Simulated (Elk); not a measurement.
**Which kernel shows the exciton? All-electron spectra of Ag3SI (Pm-3m)**

Aim: the absorption spectrum of Ag3SI (Pm-3m) from independent particles, RPA, two TDDFT kernels and the Bethe-Salpeter equation.

Main program and level: Elk 11.2.3 (patched build); PBEsol with a scissors shift, linear response and BSE, all-electron APW+lo.

## 1. Set-up

The structure is cubic, space group Pm-3m (No. 221). Conventional cell: a = 4.890 Å, b = 4.890 Å, c = 4.890 Å, α = 90.00°, β = 90.00°, γ = 90.00°. Ag has 2 S at 2.45 Å and 4 I at 3.46 Å and 8 Ag at 3.46 Å nearest. Nearest to S lie 6 Ag at 2.45 Å. Nearest to I lie 12 Ag at 3.46 Å. Farther neighbours and most contacts between anions are not listed.

Coordinates:

```cif
data_structure
_symmetry_space_group_name_H-M 'Pm-3m'
_symmetry_Int_Tables_number 221
_cell_length_a 4.8900
_cell_length_b 4.8900
_cell_length_c 4.8900
_cell_angle_alpha 90.000
_cell_angle_beta 90.000
_cell_angle_gamma 90.000
_cell_volume 116.93
loop_
_atom_site_label
_atom_site_type_symbol
_atom_site_symmetry_multiplicity
_atom_site_Wyckoff_symbol
_atom_site_fract_x
_atom_site_fract_y
_atom_site_fract_z
_atom_site_occupancy
Ag1 Ag 3 c 0.50000 0.50000 0.00000 1
S1 S 1 b 0.50000 0.50000 0.50000 1
I1 I 1 a 0.00000 0.00000 0.00000 1
```

The cell and positions come from the Crystallography Open Database and are kept as given unless a step says otherwise. Spin-orbit coupling is left out unless a step names it.

## 2. Ground state

The input, elk.in:

```
tasks
  0

xctype
  22

rgkmax
  8.5

gmaxvr
  18.0

lmaxapw
  10

lmaxo
  8

nxlo
  2

lorbcnd
  .true.

autolinengy
  .true.

tshift
  .false.

ngridk
  4 4 4

swidth
  0.0005

maxscl
  80

sppath
  './'

avec
  9.2407607494 0.0000000000 0.0000000000
  0.0000000000 9.2407607494 0.0000000000
  0.0000000000 0.0000000000 9.2407607494

atoms
  3
  'Ag.in'
  3
  0.5000000000 0.5000000000 0.0000000000
  0.0000000000 0.5000000000 0.5000000000
  0.5000000000 0.0000000000 0.5000000000
  'S.in'
  1
  0.5000000000 0.5000000000 0.5000000000
  'I.in'
  1
  0.0000000000 0.0000000000 0.0000000000
```

The run is started by

```console
$ OMP_NUM_THREADS=8 elk > log
```

Numbers of over 12 decimals in the logs are rounded to 6 here.

Output:

```text
┌─────────────────────────┐
│ Elk code version 11.2.3 │
└─────────────────────────┘

All units are atomic (Hartree, Bohr, etc.)

┌─────────────────────────────────────────────────┐
│ Ground-state run starting from atomic densities │
└─────────────────────────────────────────────────┘

Lattice vectors :
   9.240760749       0.000000000       0.000000000
   0.000000000       9.240760749       0.000000000
   0.000000000       0.000000000       9.240760749

Reciprocal lattice vectors :
  0.6799424287       0.000000000       0.000000000
   0.000000000      0.6799424287       0.000000000
   0.000000000       0.000000000      0.6799424287

Unit cell volume      :    789.0838929
Brillouin zone volume :   0.3143521439

Muffin-tin inner radius fraction :   0.1000000000E-01

Nuclei treated as point charges

Species : 1 (Ag)
 parameters loaded from : Ag.in
 name : silver
 nuclear charge    :   -47.00000000
 electronic charge :    47.00000000
 atomic mass :    196631.6998
 muffin-tin radius :    2.475622703
 number of radial points in muffin-tin :   1193
 inner part over the whole radius :   0.9877081566E-02
 number on inner part of muffin-tin    :    848
 approximate nuclear radius :   0.8648227117E-04
 number of mesh points to nuclear radius :    426
 atomic positions (lattice), magnetic fields (Cartesian) :
  1 :   0.50000000  0.50000000  0.00000000    0.00000000  0.00000000  0.00000000
  2 :   0.00000000  0.50000000  0.50000000    0.00000000  0.00000000  0.00000000
  3 :   0.50000000  0.00000000  0.50000000    0.00000000  0.00000000  0.00000000

Species : 2 (S)
 parameters loaded from : S.in
 name : sulphur
 nuclear charge    :   -16.00000000
 electronic charge :    16.00000000
 atomic mass :    58450.91931
 muffin-tin radius :    2.094757672
 number of radial points in muffin-tin :    793
 inner part over the whole radius :   0.9846541177E-02
 number on inner part of muffin-tin    :    553
 approximate nuclear radius :   0.6195814986E-04
 number of mesh points to nuclear radius :    251
 atomic positions (lattice), magnetic fields (Cartesian) :
  1 :   0.50000000  0.50000000  0.50000000    0.00000000  0.00000000  0.00000000

Species : 3 (I)
 parameters loaded from : I.in
 name : iodine
 nuclear charge    :   -53.00000000
 electronic charge :    53.00000000
 atomic mass :    231332.6972
 muffin-tin radius :    2.600000000
 number of radial points in muffin-tin :   1193
 inner part over the whole radius :   0.9964907323E-02
 number on inner part of muffin-tin    :    851
 approximate nuclear radius :   0.9002358621E-04
 number of mesh points to nuclear radius :    431
 atomic positions (lattice), magnetic fields (Cartesian) :
  1 :   0.00000000  0.00000000  0.00000000    0.00000000  0.00000000  0.00000000

Total number of atoms per unit cell :    5
Total muffin-tin volume :    302.7863701
[...]
nuclear-nuclear             :     -2473.7749177577
 electron-nuclear            :     -52072.482644367
 Hartree                     :      7116.2746952293
 Madelung                    :     -28484.295625975
 xc potential                :     -851.61546107964
 exchange                    :     -631.47807882519
 correlation                 :     -12.496512582566
 electron entropic           :    -0.28473499529800E-10
 total energy                :     -23460.236028632

Difference between fixed linearisation and Fermi energies (dlefe) :  -0.1204779046

Density of states at Fermi energy :   0.6069352768E-05
 (states/Hartree/unit cell)

Estimated indirect band gap :   0.1773089819E-01
 from k-point 6 to k-point 1
Estimated direct band gap   :   0.2626345727E-01
 at k-point 6

Charges :
 core                        :    130.0000000
 valence                     :    80.00000000
 interstitial                :    8.158708293
 muffin-tins (core leakage)
  species : 1 (Ag)
   atom 1                    :    45.44462412     ( -0.3247601832E-06)
   atom 2                    :    45.44462412     ( -0.3247601832E-06)
   atom 3                    :    45.44462412     ( -0.3247601832E-06)
  species : 2 (S)
[...]
species : 3 (I)
[...]
total in muffin-tins        :    201.8412917
 total calculated charge     :    209.9994799
 total charge                :    210.0000000
 error                       :   0.5201202277E-03

[... loops left out ...]

┌──────────────────┐
│ Loop number : 16 │
└──────────────────┘

Energies :
 Fermi                       :     0.189625
 sum of occupied eigenvalues :     -14107.175309828
 electron kinetic            :      24622.465578569
 core electron kinetic       :      23828.332188883
 Coulomb                     :     -47437.026538138
 Coulomb potential           :     -37882.609718421
 nuclear-nuclear             :     -2473.7749177577
 electron-nuclear            :     -52095.155287999
 Hartree                     :      7131.9036676188
 Madelung                    :     -28495.721678927
 xc potential                :     -847.03116997598
 exchange                    :     -631.98779535477
 correlation                 :     -12.505608796181
 electron entropic           :    -0.11181244224865E-11
 total energy                :     -23459.054363719

Difference between fixed linearisation and Fermi energies (dlefe) :  -0.1337689394

Density of states at Fermi energy :   0.2000852618E-06
 (states/Hartree/unit cell)

Estimated indirect band gap :   0.2472802847E-01
 from k-point 6 to k-point 1
Estimated direct band gap   :   0.3281747777E-01
 at k-point 6

Charges :
 core                        :    130.0000000
 valence                     :    80.00000000
 interstitial                :    7.980209923
 muffin-tins (core leakage)
  species : 1 (Ag)
[...]
species : 2 (S)
   atom 1                    :    14.25579602     (  0.1425238957E-03)
  species : 3 (I)
   atom 1                    :    50.87971935     (  0.2009060516E-03)
 total in muffin-tins        :    202.0197901
 total calculated charge     :    209.9995039
 total charge                :    210.0000000
 error                       :   0.4961339775E-03

┌──────────────────────────────┐
│ Self-consistent loop stopped │
└──────────────────────────────┘

Warning : core states of species 2 leak from the muffin-tin :   0.1425238957E-03

Warning : core states of species 3 leak from the muffin-tin :   0.2009060516E-03

Wrote STATE.OUT
```

The job ended after 33 s (8 threads of Arm Neoverse V1, shared host; peak memory 0.68 GiB).

Gap 0.67 eV, least direct gap 0.89 eV on this mesh.

## 3. TB09 potential

The TB09 potential is fitted to give wider gaps than a GGA at the cost of a density functional; the difference of the two least direct gaps sets the scissors shift.

elk.in, as its differences from that of step 2:

```diff
@@ -4,3 +4,3 @@
 xctype
-  22
+  100 208 12
 
@@ -18,9 +18,3 @@
 
-nxlo
-  2
-
 lorbcnd
-  .true.
-
-autolinengy
   .true.
@@ -37,3 +31,12 @@
 maxscl
-  80
+  35
+
+mixtype
+  3
+
+epspot
+  1.e-5
+
+epsengy
+  1.0
```

The run is started by

```console
$ OMP_NUM_THREADS=8 elk > log
```

Output:

```text
┌─────────────────────────┐
│ Elk code version 11.2.3 │
└─────────────────────────┘

All units are atomic (Hartree, Bohr, etc.)

┌─────────────────────────────────────────────────┐
│ Ground-state run starting from atomic densities │
└─────────────────────────────────────────────────┘

Lattice vectors :
   9.240760749       0.000000000       0.000000000
   0.000000000       9.240760749       0.000000000
   0.000000000       0.000000000       9.240760749

Reciprocal lattice vectors :
  0.6799424287       0.000000000       0.000000000
[...]
species : 3 (I)
   atom 1                    :    51.07153931     (  0.1921033121E-03)
 total in muffin-tins        :    202.5401095
 total calculated charge     :    209.9995149
 total charge                :    210.0000000
 error                       :   0.4850757454E-03

Tran-Blaha '09 constant c :    1.269911914

┌──────────────────────────────┐
│ Self-consistent loop stopped │
└──────────────────────────────┘

Warning : core states of species 2 leak from the muffin-tin :   0.1314166063E-03

Warning : core states of species 3 leak from the muffin-tin :   0.1921033121E-03

Wrote STATE.OUT
[key lines of the parts left out:]
total energy                :     -22813.281096278
```

The job ended after 2.3 min (8 threads; peak memory 1.3 GiB).

Gap 1.81 eV, least direct gap 2.15 eV on this mesh. The potential's own target was not met, but the gap had settled. The shift taken is 1.260 eV.

## 4. Shifted mesh for spectra

Spectra converge faster on a mesh shifted off the symmetry points, so the states are solved again there.

elk.in, as its differences from that of step 3:

```diff
@@ -4,3 +4,3 @@
 xctype
-  100 208 12
+  22
 
@@ -18,3 +18,9 @@
 
+nxlo
+  2
+
 lorbcnd
+  .true.
+
+autolinengy
   .true.
@@ -31,12 +37,9 @@
 maxscl
-  35
+  80
 
-mixtype
-  3
+vkloff
+  0.05 0.15 0.25
 
-epspot
-  1.e-5
-
-epsengy
-  1.0
+nempty
+  10
```

The run is started by

```console
$ OMP_NUM_THREADS=8 elk > log
```

Output:

```text
┌─────────────────────────┐
│ Elk code version 11.2.3 │
└─────────────────────────┘

All units are atomic (Hartree, Bohr, etc.)

┌─────────────────────────────────────────────────┐
│ Ground-state run starting from atomic densities │
└─────────────────────────────────────────────────┘

Lattice vectors :
   9.240760749       0.000000000       0.000000000
   0.000000000       9.240760749       0.000000000
   0.000000000       0.000000000       9.240760749

Reciprocal lattice vectors :
  0.6799424287       0.000000000       0.000000000
[...]
species : 2 (S)
   atom 1                    :    14.25577067     (  0.1425234603E-03)
  species : 3 (I)
   atom 1                    :    50.87908712     (  0.2008941940E-03)
 total in muffin-tins        :    202.0189140
 total calculated charge     :    209.9995179
 total charge                :    210.0000000
 error                       :   0.4821405419E-03

┌──────────────────────────────┐
│ Self-consistent loop stopped │
└──────────────────────────────┘

Warning : core states of species 2 leak from the muffin-tin :   0.1425234603E-03

Warning : core states of species 3 leak from the muffin-tin :   0.2008941940E-03

Wrote STATE.OUT
[key lines of the parts left out:]
total energy                :     -23459.054384376
```

It took 2 min on 8 threads; peak memory 0.81 GiB; 14 min of CPU time.

Gap 0.87 eV, least direct gap 1.03 eV on this mesh.

## 5. Independent particles

The simplest spectrum: a sum over transitions, no local fields.

elk.in, as its differences from that of step 4:

```diff
@@ -1,3 +1,4 @@
 tasks
-  0
+  120
+  121
 
@@ -33,8 +34,2 @@
 
-swidth
-  0.0005
-
-maxscl
-  80
-
 vkloff
@@ -44,2 +39,20 @@
   10
+
+swidth
+  0.00551
+
+scissor
+  0.04632
+
+gmaxrf
+  2.5
+
+wplot
+  223 100 0
+  0.0 0.4099
+
+optcomp
+  1 1
+  2 2
+  3 3
```

The run is started by

```console
$ OMP_NUM_THREADS=8 elk > log
```

Output:

```text
┌─────────────────────────────────┐
│ Elk code version 11.2.3 started │
└─────────────────────────────────┘

Info(readinput): the functional depends on the density's gradient
 muffin-tin radial points multiplied by    2.00000
 (not where nrmtscf is given)

┌────────────────────┐
│ Current task : 120 │
└────────────────────┘
Info(checkmt): changed muffin-tin radius of species 1 (Ag) from   2.6000 to   2.4756
Info(checkmt): changed muffin-tin radius of species 2 (S) from   2.2000 to   2.0948

Info(genpmat): 1 of 64 k-points
Info(genpmat): 2 of 64 k-points
[... further progress lines ...]

Info(writepmat):
 momentum matrix elements written to file PMAT.OUT

┌────────────────────┐
│ Current task : 121 │
└────────────────────┘
Info(dielectric): 1 of 64 k-points
Info(dielectric): 4 of 64 k-points
[... further progress lines ...]

Info(dielectric):
 dielectric tensor written to EPSILON_ij.OUT
 optical conductivity written to SIGMA_ij.OUT
 for components
  i = 1, j = 1
  i = 2, j = 2
  i = 3, j = 3

┌──────────────────┐
│ Elk code stopped │
└──────────────────┘
```

Wall time 6.4 s (8 threads); peak memory 0.54 GiB.

ε(0) = 7.29, tallest peak 13.1 at 5.00 eV.

## 6. RPA with local fields

Local fields come in through the Hartree kernel.

elk.in, as its differences from that of step 5:

```diff
@@ -1,4 +1,3 @@
 tasks
-  120
-  121
+  320
 
@@ -47,3 +46,3 @@
 gmaxrf
-  2.5
+  1.5
 
@@ -57,2 +56,5 @@
   3 3
+
+fxctype
+  1
```

The run is started by

```console
$ OMP_NUM_THREADS=8 elk > log
```

Output:

```text
┌─────────────────────────────────┐
│ Elk code version 11.2.3 started │
└─────────────────────────────────┘

Info(readinput): the functional depends on the density's gradient
 muffin-tin radial points multiplied by    2.00000
 (not where nrmtscf is given)

┌────────────────────┐
│ Current task : 320 │
└────────────────────┘
Info(checkmt): changed muffin-tin radius of species 1 (Ag) from   2.6000 to   2.4756
Info(checkmt): changed muffin-tin radius of species 2 (S) from   2.2000 to   2.0948
Info(tddftlr): 1 of 64 k-points
Info(tddftlr): 6 of 64 k-points
[... further progress lines ...]

Info(tddftlr):
 Dielectric tensor written to EPSILON_TDDFT_ij.OUT
 Inverse written to EPSINV_TDDFT_ij.OUT
 Macroscopic part written to EPSM_TDDFT_ij.OUT
 for components
  i = 1, j = 1
  i = 2, j = 2
  i = 3, j = 3

 Faraday angle parameters Δδ and Δβ written to FARADAY.OUT
 MOKE Kerr angle written to KERR_TDDFT.OUT
 Magnetic linear dichroism (MLD) spectrum written to MLD.OUT

 Note that the q-vector is zero and therefore the head of the
 tensor is a 3 × 3 matrix and the wings are 3 × ngrf matrices

┌──────────────────┐
│ Elk code stopped │
└──────────────────┘
```

Run time: 58 s. Hardware: 8 threads; peak memory 0.61 GiB; 7.4 min of CPU time.

ε(0) = 6.84, tallest peak 12.3 at 5.00 eV.

## 7. Bootstrap kernel

The bootstrap kernel is long-ranged and tied to the screening, and can bind an exciton.

elk.in, as its differences from that of step 6:

```diff
@@ -58,3 +58,3 @@
 fxctype
-  1
+  210
```

The run is started by

```console
$ OMP_NUM_THREADS=8 elk > log
```

Output:

```text
┌─────────────────────────────────┐
│ Elk code version 11.2.3 started │
└─────────────────────────────────┘

Info(readinput): the functional depends on the density's gradient
 muffin-tin radial points multiplied by    2.00000
 (not where nrmtscf is given)

┌────────────────────┐
│ Current task : 320 │
└────────────────────┘
Info(checkmt): changed muffin-tin radius of species 1 (Ag) from   2.6000 to   2.4756
Info(checkmt): changed muffin-tin radius of species 2 (S) from   2.2000 to   2.0948
Info(tddftlr): 1 of 64 k-points
Info(tddftlr): 2 of 64 k-points
[... further progress lines ...]
Info(tddftlr): done 10 bootstrap iterations
 head of matrix v⁻¹⸍² f_xc v⁻¹⸍² :   0.1212528399
  multiplied by -4π gives α :   -1.523708124

Info(tddftlr):
 Dielectric tensor written to EPSILON_TDDFT_ij.OUT
 Inverse written to EPSINV_TDDFT_ij.OUT
 Macroscopic part written to EPSM_TDDFT_ij.OUT
 for components
  i = 1, j = 1
  i = 2, j = 2
  i = 3, j = 3

 Faraday angle parameters Δδ and Δβ written to FARADAY.OUT
 MOKE Kerr angle written to KERR_TDDFT.OUT
 Magnetic linear dichroism (MLD) spectrum written to MLD.OUT

 Note that the q-vector is zero and therefore the head of the
 tensor is a 3 × 3 matrix and the wings are 3 × ngrf matrices

┌──────────────────┐
│ Elk code stopped │
└──────────────────┘
```

Run time: 58 s. Hardware: 8 threads; peak memory 0.61 GiB; 7.3 min of CPU time.

ε(0) = 7.59, tallest peak 14.2 at 4.90 eV.

## 8. Adiabatic LDA kernel

A local kernel lacks the 1/q² term that binds excitons in a solid.

elk.in, as its differences from that of step 7:

```diff
@@ -58,3 +58,3 @@
 fxctype
-  210
+  3
```

The run is started by

```console
$ OMP_NUM_THREADS=8 elk > log
```

Output:

```text
┌─────────────────────────────────┐
│ Elk code version 11.2.3 started │
└─────────────────────────────────┘

Info(readinput): the functional depends on the density's gradient
 muffin-tin radial points multiplied by    2.00000
 (not where nrmtscf is given)

┌────────────────────┐
│ Current task : 320 │
└────────────────────┘
Info(checkmt): changed muffin-tin radius of species 1 (Ag) from   2.6000 to   2.4756
Info(checkmt): changed muffin-tin radius of species 2 (S) from   2.2000 to   2.0948
Info(tddftlr): 1 of 64 k-points
Info(tddftlr): 7 of 64 k-points
[... further progress lines ...]

Info(tddftlr):
 Dielectric tensor written to EPSILON_TDDFT_ij.OUT
 Inverse written to EPSINV_TDDFT_ij.OUT
 Macroscopic part written to EPSM_TDDFT_ij.OUT
 for components
  i = 1, j = 1
  i = 2, j = 2
  i = 3, j = 3

 Faraday angle parameters Δδ and Δβ written to FARADAY.OUT
 MOKE Kerr angle written to KERR_TDDFT.OUT
 Magnetic linear dichroism (MLD) spectrum written to MLD.OUT

 Note that the q-vector is zero and therefore the head of the
 tensor is a 3 × 3 matrix and the wings are 3 × ngrf matrices

┌──────────────────┐
│ Elk code stopped │
└──────────────────┘
```

It took 67 s on 8 threads; peak memory 0.61 GiB.

ε(0) = 6.92, tallest peak 12.4 at 5.00 eV.

## 9. Inverse dielectric matrix

The static inverse dielectric matrix screens the electron-hole attraction in the next steps.

elk.in, as its differences from that of step 8:

```diff
@@ -1,3 +1,3 @@
 tasks
-  320
+  180
 
@@ -46,3 +46,3 @@
 gmaxrf
-  1.5
+  2.5
 
@@ -56,5 +56,2 @@
   3 3
-
-fxctype
-  3
```

The run is started by

```console
$ OMP_NUM_THREADS=8 elk > log
```

Output:

```text
┌─────────────────────────────────┐
│ Elk code version 11.2.3 started │
└─────────────────────────────────┘

Info(readinput): the functional depends on the density's gradient
 muffin-tin radial points multiplied by    2.00000
 (not where nrmtscf is given)

┌────────────────────┐
│ Current task : 180 │
└────────────────────┘
Info(checkmt): changed muffin-tin radius of species 1 (Ag) from   2.6000 to   2.4756
Info(checkmt): changed muffin-tin radius of species 2 (S) from   2.2000 to   2.0948

Info(epsinv): 1 of 10 q-points
Info(epsinv): 2 of 10 q-points
[... further progress lines ...]

Info(writeepsinv):
 inverse RPA dielectric function, ϵ⁻¹(G,G',q,w), written to EPSINV.OUT

┌──────────────────┐
│ Elk code stopped │
└──────────────────┘
```

Elapsed: 32 min, on 8 threads; peak memory 0.63 GiB.

(Continued in part 2 of 2.)

[Paths, hosts, dates, memory and timing lines, banners, echoed tables and standing remarks are left out of the program output.]

[Logs are printed without paths, hosts, clocks, repeated set-up lines and the standing remarks that a program may print on its own settings, such as how far it seeks lower states.]

[Runs of the session that timed out or met a known fault of the program may be left out.]

[Hosts, paths, dates, database ids (printed as entryN), source tags and the programs' standing remarks are cut or masked in the printed files.]
